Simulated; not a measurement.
# How settings change the result for ZrRu/ZrZn superlattice along [110] (96 atoms), part 3 of 3

Aim: see how far forces, energy and pressure of ZrRu/ZrZn superlattice along [110] (96 atoms) move when the settings change, and what each change costs. A setting counts as converged where the r.m.s. difference of forces stays under 1 % of the r.m.s. force.

Kohn-Sham DFT, PBE, PAW (set soft_2), plane waves.

The cell: 48 Zr, 40 Ru and 8 Zn. The host structure and its lattice constant were typed by rule, without a check against the phase diagram.

So far. Step 7 (Γ point alone): Forces differ from the reference by 158 meV/Å r.m.s., 49 % of their size, far over a tolerance of 1 %; the energy by +196 meV/atom and the pressure by -0.17 GPa. The setting is coarser than the default on purpose. Step 8 (Support functions low): Forces differ from the reference by 1.3 meV/Å r.m.s., 0.40 % of their size, within a tolerance of 1 %; the energy by -1.5 meV/atom.

### Step 10. The reference in detail (continued)

Valence density in the ca plane at fractional y = 0.000, with atoms of Zr and Ru and Zn within 0.2 Å of it. It is the smooth field of the valence electrons, not physical close to the nuclei.

Values in units of 1e0 e/Å³, 10 rows by 16 columns, each cell a mean:
```
2.5 0.3 0.4 0.5 3.0 1.2 0.3 0.3 1.7 2.8 0.4 0.4 0.3 2.6 1.5 0.3
0.5 1.3 4.7 0.6 0.5 0.3 3.1 2.5 0.4 0.5 0.8 4.6 0.8 0.4 0.3 2.4
0.2 2.2 8.1 0.9 0.2 0.3 6.1 5.0 0.3 0.2 1.4 8.5 1.5 0.2 0.3 5.0
0.7 0.6 2.0 0.4 1.0 0.5 1.7 1.4 0.6 1.2 0.6 2.2 0.5 1.0 0.6 1.5
2.8 0.3 0.3 0.6 3.5 1.5 0.3 0.2 1.8 3.5 0.5 0.3 0.4 3.3 2.0 0.3
2.6 0.3 0.4 0.5 3.1 1.2 0.4 0.3 1.3 2.7 0.4 0.4 0.4 2.8 1.5 0.3
0.5 1.4 4.7 0.6 0.5 0.3 3.2 2.7 0.3 0.4 0.7 4.6 1.0 0.4 0.3 2.2
0.2 2.3 8.0 0.8 0.2 0.3 5.9 5.0 0.2 0.2 1.2 8.4 1.7 0.2 0.3 4.9
0.8 0.7 2.0 0.4 1.1 0.5 1.6 1.4 0.6 0.9 0.5 2.2 0.6 1.1 0.7 1.6
2.9 0.3 0.3 0.5 3.5 1.6 0.2 0.3 2.0 3.2 0.3 0.3 0.4 3.2 2.1 0.3
```
Columns run along c (16.0 Å, from fractional 0.00 to 0.58 of the cell), rows up along a (6.6 Å). Atoms in or near the plane, at fractional coordinates: Ru at (0.08, 0.26), Ru at (0.08, 0.76), Zr at (0.17, 0.00), Ru at (0.25, 0.25), Zr at (0.17, 0.50), Ru at (0.25, 0.75), Zr at (0.33, 0.00), Ru at (0.41, 0.25), Zr at (0.33, 0.51), Ru at (0.41, 0.75), Zr at (0.50, 0.01), Ru at (0.58, 0.24), Zr at (0.50, 0.50), Ru at (0.58, 0.75).

### Step 11. Local order

Bonds and neighbours are counted at the geometry of the runs.

Density 8.78 g/cm³, 17.63 Å³ an atom.

Pair distribution functions g(r), in bins of 0.2 Å:

| r (Å) | total | Zr-Zr | Zr-Ru | Zr-Zn | Ru-Ru | Ru-Zn | Zn-Zn |
| --- | --- | --- | --- | --- | --- | --- | --- |
| 2.60 | 0.02 | 0.00 | 0.05 | 0.00 | 0.00 | 0.00 | 0.00 |
| 2.80 | 6.33 | 0.00 | 12.85 | 11.67 | 0.00 | 0.00 | 0.00 |
| 3.00 | 0.61 | 0.00 | 1.06 | 2.04 | 0.00 | 0.00 | 0.00 |
| 3.20 | 2.67 | 5.40 | 0.00 | 0.00 | 6.55 | 1.39 | 11.85 |
| 3.40 | 1.25 | 2.41 | 0.00 | 0.00 | 2.27 | 1.71 | 18.95 |
| 3.60 | 0.00 | 0.00 | 0.00 | 0.00 | 0.00 | 0.00 | 0.00 |
| 3.80 | 0.00 | 0.00 | 0.00 | 0.00 | 0.00 | 0.00 | 0.00 |
| 4.00 | 0.00 | 0.00 | 0.00 | 0.00 | 0.00 | 0.00 | 0.00 |
| 4.20 | 0.00 | 0.00 | 0.00 | 0.00 | 0.00 | 0.00 | 0.00 |
| 4.40 | 0.04 | 0.15 | 0.00 | 0.00 | 0.00 | 0.00 | 0.00 |
| 4.60 | 3.46 | 6.69 | 0.00 | 0.00 | 8.09 | 3.71 | 18.40 |
| 4.80 | 0.42 | 0.99 | 0.00 | 0.00 | 0.41 | 0.94 | 4.71 |
| 5.00 | 0.00 | 0.00 | 0.00 | 0.00 | 0.00 | 0.00 | 0.00 |
| 5.20 | 0.02 | 0.00 | 0.05 | 0.00 | 0.00 | 0.00 | 0.00 |
| 5.40 | 5.00 | 0.00 | 10.30 | 8.62 | 0.00 | 0.00 | 0.00 |
| 5.60 | 1.75 | 2.07 | 1.08 | 2.64 | 2.54 | 1.18 | 4.59 |
| 5.80 | 0.67 | 1.40 | 0.00 | 0.00 | 1.22 | 0.89 | 5.75 |
| 6.00 | 0.00 | 0.00 | 0.00 | 0.00 | 0.00 | 0.00 | 0.00 |
| 6.20 | 0.00 | 0.00 | 0.00 | 0.00 | 0.00 | 0.00 | 0.00 |
| 6.40 | 0.14 | 0.31 | 0.00 | 0.00 | 0.28 | 0.15 | 0.00 |
| 6.60 | 0.84 | 1.64 | 0.00 | 0.00 | 1.76 | 1.35 | 3.90 |
| 6.80 | 0.01 | 0.01 | 0.00 | 0.00 | 0.00 | 0.05 | 0.00 |
| 7.00 | 0.73 | 0.00 | 1.63 | 0.60 | 0.00 | 0.00 | 0.00 |
| 7.20 | 3.42 | 1.71 | 4.96 | 5.91 | 2.19 | 0.68 | 0.40 |
| 7.40 | 2.27 | 4.53 | 0.01 | 0.03 | 4.21 | 4.92 | 8.88 |
| 7.60 | 0.01 | 0.02 | 0.00 | 0.00 | 0.00 | 0.00 | 0.00 |
| 7.80 | 0.08 | 0.21 | 0.00 | 0.00 | 0.15 | 0.03 | 0.00 |

Bonds by pair of elements; cutoffs follow the first minimum of g(r), held within bounds set by covalent radii, and pairs that aren't listed don't count as bonded (cutoffs were set anew for this text, so counts can differ from the run's own analysis):

| pair A-B | cutoff (Å) | bonds | mean length (Å) | spread (Å) | shortest (Å) | B about A | A about B |
| --- | --- | --- | --- | --- | --- | --- | --- |
| Zr-Zr | 3.67 | 144 | 3.28 | 0.047 | 3.18 | 6 | 6 |
| Zr-Ru | 3.16 | 320 | 2.84 | 0.046 | 2.69 | 6.67 | 8 |
| Zr-Zn | 3.22 | 64 | 2.86 | 0.045 | 2.75 | 1.33 | 8 |
| Ru-Ru | 3.67 | 112 | 3.27 | 0.045 | 3.17 | 5.6 | 5.6 |
| Ru-Zn | 3.67 | 16 | 3.29 | 0.047 | 3.22 | 0.4 | 2 |
| Zn-Zn | 3.72 | 16 | 3.31 | 0.042 | 3.25 | 4 | 4 |

How many atoms have how many bonded neighbours:

| element | mean | 14 |
| --- | --- | --- |
| Ru | 14 | 40 |
| Zn | 14 | 8 |
| Zr | 14 | 48 |

First main peaks of g(r), for some of the pairs, lie near 3.28 Å (Zr-Zr), 2.83 Å (Zr-Ru), 2.86 Å (Zr-Zn), 3.27 Å (Ru-Ru), 3.30 Å (Ru-Zn) and 3.31 Å (Zn-Zn). By these cutoffs all Ru atoms have 14, all Zn atoms have 14 and all Zr atoms have 14 bonded neighbours.

A closer look about Zn76, one of the 8 Zn atoms: 15 atoms, nearest first, numbered in the order of the input, with positions taken from that point.

| atom | x | y | z | distance (Å) | bonds | Fx | Fy | Fz (eV/Å) |
| --- | --- | --- | --- | --- | --- | --- | --- | --- |
| Zn76 | 0.00 | 0.00 | 0.00 | 0.00 | 14 | 0.12 | -0.02 | 0.57 |
| Zr73 | 1.57 | -0.07 | -2.28 | 2.77 | 14 | 0.85 | 0.70 | -0.14 |
| Zr75 | -1.63 | -0.06 | -2.27 | 2.79 | 14 | -0.62 | 0.51 | -0.61 |
| Zr87 | -1.66 | 2.27 | 0.07 | 2.81 | 14 | 0.06 | 0.59 | -0.20 |
| Zr85 | 1.60 | 2.31 | 0.08 | 2.82 | 14 | 0.33 | 0.14 | -0.31 |
| Zr79 | -1.59 | -2.34 | -0.02 | 2.83 | 14 | -0.60 | 0.03 | 0.68 |
| Zr77 | 1.64 | -2.34 | 0.04 | 2.86 | 14 | 0.40 | -0.05 | 0.01 |
| Zr91 | -1.63 | 0.00 | 2.39 | 2.90 | 14 | -0.17 | -0.50 | 0.29 |
| Zr89 | 1.63 | -0.03 | 2.41 | 2.91 | 14 | 0.25 | -0.11 | 0.03 |
| Ru72 | -0.01 | 2.32 | -2.23 | 3.22 | 14 | -0.07 | -0.10 | 0.08 |
| Ru64 | 0.03 | -2.34 | -2.23 | 3.24 | 14 | -0.32 | -0.25 | -0.17 |
| Zn74 | -3.26 | 0.03 | -0.01 | 3.26 | 14 | -0.44 | -0.33 | 0.36 |
| Zn88 | 0.02 | 2.29 | 2.41 | 3.32 | 14 | -0.01 | 0.29 | 0.04 |
| Zn74 | 3.33 | 0.03 | -0.01 | 3.33 | 14 | -0.44 | -0.33 | 0.36 |
| Zn80 | 0.03 | -2.33 | 2.39 | 3.34 | 14 | -0.38 | -0.05 | 0.03 |

The column of bonds counts only the pairs Zr-Zr within 3.67 Å, Zr-Ru within 3.16 Å, Zr-Zn within 3.22 Å, Ru-Ru within 3.67 Å, Ru-Zn within 3.67 Å, Zn-Zn within 3.72 Å; other neighbours, such as metal atoms beside each other in a compound, aren't counted, and periodic images can show an atom twice.

### Step 12. Summary of results

```json
{"free energy per atom": "-4818.5285 eV/atom", "density": "8.778 g/cm³", "pressure": "0.6744 GPa", "r.m.s. force component": "0.3258 eV/Å", "wall time of the 7 DFT runs": "12 min"}
```

Tightening the reference moves its forces by 0.025 % with a cutoff of 600 eV, within the tolerance. No finished run tests a denser k-mesh on its own, so convergence there is open, and in a cell without a clear gap sampling can be the largest error. Of the other numerical variants, support functions medium (0.26 %) and support functions low (0.40 %) stay within 1 % of the reference; Γ point alone (49 %) lies over 1 %. Among the changes of functional, dispersion, potentials or spin set against this reference, rPW86 exchange with PBE correlation+rVV10 moves the forces most, by 47 meV/Å r.m.s. (14 %). Differences between support functions and plane waves include what basis error the plane-wave run still has.

86 levels are partly filled, by over 2 % (on the run's k-points), as in a metal. Counting bonds as in the table, all Ru atoms have 14, all Zn atoms have 14 and all Zr atoms have 14 bonded neighbours.

Caveats: The geometry was built by rule, was displaced at random and isn't relaxed at this level: its force components are 0.33 eV/Å r.m.s.

Measured cost of this study's runs, whether or not they are used above (Zr6ZnRu5, 96 atoms), all on 8 threads of AMD EPYC 9R45 (Zen 5), shared host:

| run | level | k-mesh | cutoff | wall time |
| --- | --- | --- | --- | --- |
| SCF and DOS | PBE | 3×2×1 | 420 eV | 1.8 min |
| SCF | PBE, medium-accuracy support functions | 3×2×1 | 420 eV | 2 min |
| SCF and DOS | revPBE | 3×2×1 | 420 eV | 98 s |
| SCF and DOS | – | 3×2×1 | 420 eV | 1.7 min |
| SCF and DOS | PBE | 3×2×1 | 600 eV | 2.8 min |
| SCF and DOS (altered settings) | PBE | 1×1×1 | 420 eV | 13 s |
| SCF | PBE, low-accuracy support functions | 3×2×1 | 420 eV | 1.7 min |

[Logs are printed without paths, hosts, clocks, repeated set-up lines and the standing remarks that a program may print on its own settings, such as how far it seeks lower states.]

[Hosts, paths, dates, database ids (printed as entryN), source tags and the programs' standing remarks are cut or masked in the printed files.]
